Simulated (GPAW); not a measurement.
## IF (model structure): what the settings do to the optical spectrum

Settings are changed, step by step, from a base run on IF (model structure). The cell was made here by substitution or stacking, whether or not such a phase is known. It was built so: All Br replaced by I and Cl replaced by F in the Cmc2_1 structure of BrCl. The cell given below was relaxed beforehand with the unnamed code.

Method: DFT, revPBE, plane-wave PAW (GPAW data sets), scalar-relativistic, RPA, optical limit, in GPAW 26.7.0.

### 1. The structure

It takes space group Cmcm (No. 63, orthorhombic). Conventional cell: a = 9.491 Å, b = 5.898 Å, c = 7.833 Å, α = 90.00°, β = 90.00°, γ = 90.00°. I has 2 F at 2.19 Å nearest. Nearest to F lie 2 I at 2.19 Å. All Br replaced by I and Cl replaced by F in the Cmc2_1 structure of BrCl. Farther neighbours and most contacts between anions are not listed.

Coordinates:

```
I F
1.0
     4.74543   -2.94912    0.00000
     4.74543    2.94912    0.00000
     0.00000    0.00000    7.83307
I F
2 2
Direct
  0.99998 0.00002 0.12500
  0.00002 0.99998 0.62500
  0.16513 0.83487 0.87500
  0.83487 0.16513 0.37500
```

### 2. Bands for the response

The response needs many more empty bands than the density does.

This step: DFT, revPBE, plane-wave PAW (GPAW data sets), scalar-relativistic, bands at fixed density (GPAW 26.7.0).

Input file nscf.py:

```python
from ase.dft.bandgap import bandgap
from gpaw import GPAW, FermiDirac

calc = GPAW('gs.gpw').fixed_density(kpts={'size': (6, 6, 4), 'gamma': True}, nbands=36, convergence={'bands': 30},
                                    occupations=FermiDirac(0.001), txt='nscf.txt')
print('gap (eV)', bandgap(calc, output=None)[0])
print('direct gap (eV)', bandgap(calc, direct=True, output=None)[0])
calc.write('full.gpw', mode='all')
```

Launch:

```sh
OMP_NUM_THREADS=1 python nscf.py
```

Numbers of over 12 decimals in the logs are rounded to 6 here.

The program printed:

```text
Diagonalizing LCAO Hamiltonian
Converting LCAO to pw mode
convergence criteria:
- Maximum integral of absolute [eigenst]ate change: 4e-08 eV^2 / valence electron
maximum number of iterations: 150

SCF iterations
|iter     |      energy | eigst |  dens |
|iter:   1||             | +2.66 |       |
|iter:   2||             | +1.52 |       |
|iter:   3||             | +0.35 |       |
[...]
|iter:   9||             | -5.99 |       |
|iter:  10||             | -7.02 |       |
|iter:  11||             | -7.78c|       |
SCF steps: 11
  __  _  _
 | _ |_)|_||  |
 |__||  | ||/\| - 26.7.0

Versions:
  Python: 3.12.14
  ASE:    3.29.0
  Numpy:  2.5.5
  Scipy:  1.18.1
  Libxc:  7.0.0

Input parameters:
  mode=PW(ecut=500.0),
  convergence={'bands': 30},
  gpts=array([30, 30, 42]),
  kpts=MonkhorstPack(size=(6, 6, 4), gamma=True),
  maxiter=150,
  nbands=36,
  occupations=Occupations(name='fermi-dirac', width=0.001, fixmagmom=False),
  parallel={},
  xc=XC(name='revPBE')

--- standard output ---
gap (eV) 1.115859
direct gap (eV) 1.115859
```

Wall time 2.2 min (1 thread of Arm Neoverse V2, shared host); peak memory 0.41 GiB.

Read-outs, printed or worked out from the files:

```
gap on the k-mesh      : 1.116 eV
direct gap on the mesh : 1.116 eV
```

### 3. Dielectric function, RPA

Local fields let the induced charge screen the field inside the cell, which as a rule lowers ε, most along directions where the density is uneven.

This step: DFT, revPBE, plane-wave PAW (GPAW data sets), scalar-relativistic, RPA, optical limit (GPAW 26.7.0).

Input file df.py:

```python
from gpaw.response.df import DielectricFunction

df = DielectricFunction('full.gpw', frequencies={'type': 'nonlinear', 'domega0': 0.03, 'omega2': 8},
                        ecut=80,
                        eta=0.1,
                        nbands=30,
                        txt='df.txt')
for direction in ['x', 'y', 'z']:
    df.get_dielectric_function(xc='RPA', direction=direction, filename=f'df_{direction}.csv')
```

Launch:

```sh
OMP_NUM_THREADS=1 python df.py
```

The program printed:

```text
Using integrator: PointIntegrator
NonLinearFrequencyDescriptor(from 0.000 to 36.497 eV, 422 points)
Nonperiodic BCs:  [False False False]
Using integrator: PointIntegrator
NonLinearFrequencyDescriptor(from 0.000 to 36.497 eV, 422 points)
Nonperiodic BCs:  [False False False]

Calculating chi0 body with:
    Ground state adapter containing:
    Number of spins: 1
    Number of kpoints: 144
    Number of irreducible kpoints: 47
    Number of completely occupied states: 14
    Number of partially occupied states: 14

    Linear response parametrization:
    q_c: [0.0, 0.0, 0.0]
[...]
Calculating chi0 optical extensions with:
    Ground state adapter containing:
    Number of spins: 1
    Number of kpoints: 144
    Number of irreducible kpoints: 47
    Number of completely occupied states: 14
    Number of partially occupied states: 14

    Linear response parametrization:
    Number of frequency points: 422
    Planewave cutoff: 80.0
    Number of bands: 30
    Number of planewaves: 353
    Broadening (eta): 0.1
Integrating chi0 head and wings.

Symmetries of q_c:
    Direct symmetries (Uq -> q): 2
    Indirect symmetries (TUq -> q): 2
In total 4 allowed symmetries.

47 groups of equivalent kpoints. 67.361111% reduction.

Integral kind: spectral function wings
```

Elapsed: 74 s, on 1 thread; peak memory 2.6 GiB.

This step gave:

```
electronic dielectric constant ε∞, mean over x, y and z (by symmetry where fewer were run) : 2.057
```

The Im ε has structure finer than the step of the table below, so its rows give means over 0.2 eV, whole bins alone (the curve runs from 0 to 5.17 eV). Peaks (eV: height): E ∥ x 1.28: 0.0325, 1.70: 0.0491, 2.78: 0.0328; E ∥ y 2.06: 0.0795, 2.86: 0.0539, 3.85: 0.0214, 5.12: 0.0430; E ∥ z 2.10: 4.66, 2.90: 1.61, 4.84: 7.61.

Sum at mesh points, not converged in k; values under the direct gap are tails of Lorentzian lines. Table of Im ε by photon energy; means over each step:

| photon energy (eV) | E ∥ x | E ∥ y | E ∥ z |
| --- | --- | --- | --- |
| 0.2 | 5.2e-4 | 4.4e-4 | 0.00697 |
| 0.4 | 0.00112 | 9.2e-4 | 0.0146 |
| 0.6 | 0.00196 | 0.00152 | 0.0237 |
| 0.8 | 0.00354 | 0.00242 | 0.0356 |
| 1.0 | 0.00902 | 0.00460 | 0.0531 |
| 1.2 | 0.0269 | 0.0106 | 0.0829 |
| 1.4 | 0.0253 | 0.0130 | 0.144 |
| 1.6 | 0.0359 | 0.0283 | 0.274 |
| 1.8 | 0.0397 | 0.0638 | 0.768 |
| 2.0 | 0.0228 | 0.0707 | 3.22 |
| 2.2 | 0.0138 | 0.0389 | 2.57 |
| 2.4 | 0.00937 | 0.0142 | 0.637 |
| 2.6 | 0.0178 | 0.0155 | 0.469 |
| 2.8 | 0.0309 | 0.0416 | 1.18 |
| 3.0 | 0.0169 | 0.0291 | 0.926 |
| 3.2 | 0.00966 | 0.0111 | 0.276 |
| 3.4 | 0.0117 | 0.00951 | 0.184 |
| 3.6 | 0.0150 | 0.0145 | 0.238 |
| 3.8 | 0.0194 | 0.0203 | 0.271 |
| 4.0 | 0.0158 | 0.0168 | 0.233 |
| 4.2 | 0.0151 | 0.0120 | 0.306 |
| 4.4 | 0.0162 | 0.0115 | 0.541 |
| 4.6 | 0.0179 | 0.0126 | 1.47 |
| 4.8 | 0.0250 | 0.0163 | 5.79 |
| 5.0 | 0.0447 | 0.0294 | 3.93 |

### 4. Coarser mesh, 4×4×2

A change of the response mesh tests the sum over the zone.

This step: DFT, revPBE, plane-wave PAW (GPAW data sets), scalar-relativistic, bands at fixed density (GPAW 26.7.0).

Changes to nscf.py since step 2:

```diff
@@ -3,3 +3,3 @@
 
-calc = GPAW('gs.gpw').fixed_density(kpts={'size': (6, 6, 4), 'gamma': True}, nbands=36, convergence={'bands': 30},
+calc = GPAW('gs.gpw').fixed_density(kpts={'size': (4, 4, 2), 'gamma': True}, nbands=36, convergence={'bands': 30},
                                     occupations=FermiDirac(0.001), txt='nscf.txt')
```

Launch:

```sh
OMP_NUM_THREADS=1 python nscf.py
```

The program printed:

```text
Diagonalizing LCAO Hamiltonian
Converting LCAO to pw mode
convergence criteria:
- Maximum integral of absolute [eigenst]ate change: 4e-08 eV^2 / valence electron
maximum number of iterations: 150

SCF iterations
|iter     |      energy | eigst |  dens |
|iter:   1||             | +2.66 |       |
|iter:   2||             | +1.51 |       |
|iter:   3||             | +0.37 |       |
[...]
|iter:   9||             | -6.17 |       |
|iter:  10||             | -7.18 |       |
|iter:  11||             | -7.69c|       |
SCF steps: 11
  __  _  _
 | _ |_)|_||  |
 |__||  | ||/\| - 26.7.0

Versions:
  Python: 3.12.14
  ASE:    3.29.0
  Numpy:  2.5.5
  Scipy:  1.18.1
  Libxc:  7.0.0

Input parameters:
  mode=PW(ecut=500.0),
  convergence={'bands': 30},
  gpts=array([30, 30, 42]),
  kpts=MonkhorstPack(size=(4, 4, 2), gamma=True),
  maxiter=150,
  nbands=36,
  occupations=Occupations(name='fermi-dirac', width=0.001, fixmagmom=False),
  parallel={},
  xc=XC(name='revPBE')

--- standard output ---
gap (eV) 1.115859
direct gap (eV) 1.115859
```

Run time: 41 s. Hardware: 1 thread; peak memory 0.26 GiB.

Against step 2 (now k-mesh 4×4×2), the gap on the k-mesh stays at 1.12 eV.

### 5. Dielectric function on the coarser mesh, 4×4×2

The spectrum is a sum over the zone, so the mesh is the first thing to converge.

This step: DFT, revPBE, plane-wave PAW (GPAW data sets), scalar-relativistic, RPA, optical limit (GPAW 26.7.0).

Changes to df.py since step 3:

```diff
@@ -7,3 +7,3 @@
                         txt='df.txt')
-for direction in ['x', 'y', 'z']:
+for direction in ['x']:
     df.get_dielectric_function(xc='RPA', direction=direction, filename=f'df_{direction}.csv')
```

Launch:

```sh
OMP_NUM_THREADS=1 python df.py
```

The program printed:

```text
Using integrator: PointIntegrator
NonLinearFrequencyDescriptor(from 0.000 to 36.247 eV, 421 points)
Nonperiodic BCs:  [False False False]
Using integrator: PointIntegrator
NonLinearFrequencyDescriptor(from 0.000 to 36.247 eV, 421 points)
Nonperiodic BCs:  [False False False]

Calculating chi0 body with:
    Ground state adapter containing:
    Number of spins: 1
    Number of kpoints: 32
    Number of irreducible kpoints: 14
    Number of completely occupied states: 14
    Number of partially occupied states: 14

    Linear response parametrization:
    q_c: [0.0, 0.0, 0.0]
[...]
Calculating chi0 optical extensions with:
    Ground state adapter containing:
    Number of spins: 1
    Number of kpoints: 32
    Number of irreducible kpoints: 14
    Number of completely occupied states: 14
    Number of partially occupied states: 14

    Linear response parametrization:
    Number of frequency points: 421
    Planewave cutoff: 80.0
    Number of bands: 30
    Number of planewaves: 353
    Broadening (eta): 0.1
Integrating chi0 head and wings.

Symmetries of q_c:
    Direct symmetries (Uq -> q): 2
    Indirect symmetries (TUq -> q): 2
In total 4 allowed symmetries.

14 groups of equivalent kpoints. 56.25% reduction.

Integral kind: spectral function wings
```

The job ended after 32 s (1 thread; peak memory 2.6 GiB).

Read-outs, printed or worked out from the files:

```
electronic dielectric constant ε∞ along x : 1.540
```

The sum runs over mesh points 0.40 Å⁻¹ apart with no interpolation, so peaks are partly noise of the mesh; over so small a direct gap single mesh points weigh heavily, so ε∞, n and their changes from run to run can be far off.

The runs together. Im ε against photon energy; read off at these points:

| photon energy (eV) | base run | dielectric function on the coarser mesh, 4×4×2 |
| --- | --- | --- |
| 0.00 | 0 | 0 |
| 0.10 | 2.5e-4 | 2.8e-4 |
| 0.20 | 5.2e-4 | 5.7e-4 |
| 0.30 | 8.0e-4 | 8.9e-4 |
| 0.40 | 0.00111 | 0.00125 |
| 0.50 | 0.00147 | 0.00169 |
| 0.60 | 0.00193 | 0.00225 |
| 0.70 | 0.00253 | 0.00305 |
| 0.80 | 0.00343 | 0.00428 |
| 0.90 | 0.00495 | 0.00647 |
| 1.00 | 0.00816 | 0.0112 |
| 1.10 | 0.0163 | 0.0238 |
| 1.20 | 0.0285 | 0.0481 |
| 1.28 | 0.0325 | 0.0600 |
| 1.30 | 0.0318 | 0.0584 |
| 1.40 | 0.0242 | 0.0352 |
| 1.50 | 0.0224 | 0.0171 |
| 1.60 | 0.0361 | 0.0122 |
| 1.70 | 0.0491 | 0.0141 |
| 1.80 | 0.0408 | 0.0142 |
| 1.90 | 0.0263 | 0.00934 |
| 2.00 | 0.0224 | 0.00693 |
| 2.10 | 0.0203 | 0.00633 |
| 2.20 | 0.0130 | 0.00656 |
| 2.30 | 0.00951 | 0.00747 |
| 2.40 | 0.00899 | 0.00942 |
| 2.50 | 0.0107 | 0.0139 |
| 2.60 | 0.0168 | 0.0258 |
| 2.70 | 0.0287 | 0.0497 |
| 2.78 | 0.0328 | 0.0626 |
| 2.80 | 0.0325 | 0.0621 |
| 2.90 | 0.0267 | 0.0463 |
| 3.00 | 0.0158 | 0.0246 |
| 3.10 | 0.0108 | 0.0143 |
| 3.20 | 0.00941 | 0.0107 |
| 3.30 | 0.00962 | 0.00920 |
| 3.40 | 0.0117 | 0.00862 |
| 3.50 | 0.0138 | 0.00846 |
| 3.60 | 0.0145 | 0.00859 |
| 3.70 | 0.0176 | 0.00892 |
| 3.80 | 0.0201 | 0.00947 |
| 3.90 | 0.0189 | 0.0104 |
| 4.00 | 0.0154 | 0.0119 |
| 4.10 | 0.0141 | 0.0138 |
| 4.20 | 0.0150 | 0.0169 |
| 4.30 | 0.0164 | 0.0199 |
| 4.40 | 0.0160 | 0.0184 |
| 4.50 | 0.0163 | 0.0180 |
| 4.60 | 0.0178 | 0.0197 |
| 4.70 | 0.0202 | 0.0231 |
| 4.80 | 0.0243 | 0.0293 |
| 4.90 | 0.0320 | 0.0419 |
| 5.00 | 0.0451 | 0.0680 |
| 5.10 | 0.0565 | 0.107 |

ε∞ along x stays at 1.54, in 35 % of the base run's time with the bands' step included (this step alone took 32 s, against 74 s). The two runs hold different numbers of directions, so their times don't compare closely.

### 6. Summary of results

```json
{"electronic dielectric constant ε∞, mean over x, y and z (by symmetry where fewer were run) (RPA)": "2.06"}
```

ε∞ changes by under 1 % in “dielectric function on the coarser mesh, 4×4×2, E ∥ x”. On the mesh the gap is 1.12 eV and the least direct gap 1.12 eV. Excitons and phonon-assisted transitions are missing; revPBE gaps are as a rule too small, which pulls the onset down and ε∞ up. Spin-orbit coupling is left out although heavy atoms are present. The curves end at 5 eV, about where the summed bands run out. In this version of GPAW the matrix elements of the optical limit are incomplete, which can lower ε − 1 by up to a tenth where first-row anions or d states rule, and shift it by more in d metals. In the base run the sum runs over mesh points 0.21 Å⁻¹ apart with no interpolation, so peaks are partly noise of the mesh; over so small a direct gap single mesh points weigh heavily, so ε∞, n and their changes from run to run can be far off. Besides steps told in other documents, this task had 1 run with a known fault of program or setting; those not told in a step above aren't shown.

[Machine, clock and banner lines and Python warnings are left out of the logs.]

[Logs are printed without paths, hosts, clocks, repeated set-up lines and the standing remarks that a program may print on its own settings, such as how far it seeks lower states.]

[Hosts, paths, dates, database ids (printed as entryN), source tags and the programs' standing remarks are cut or masked in the printed files.]
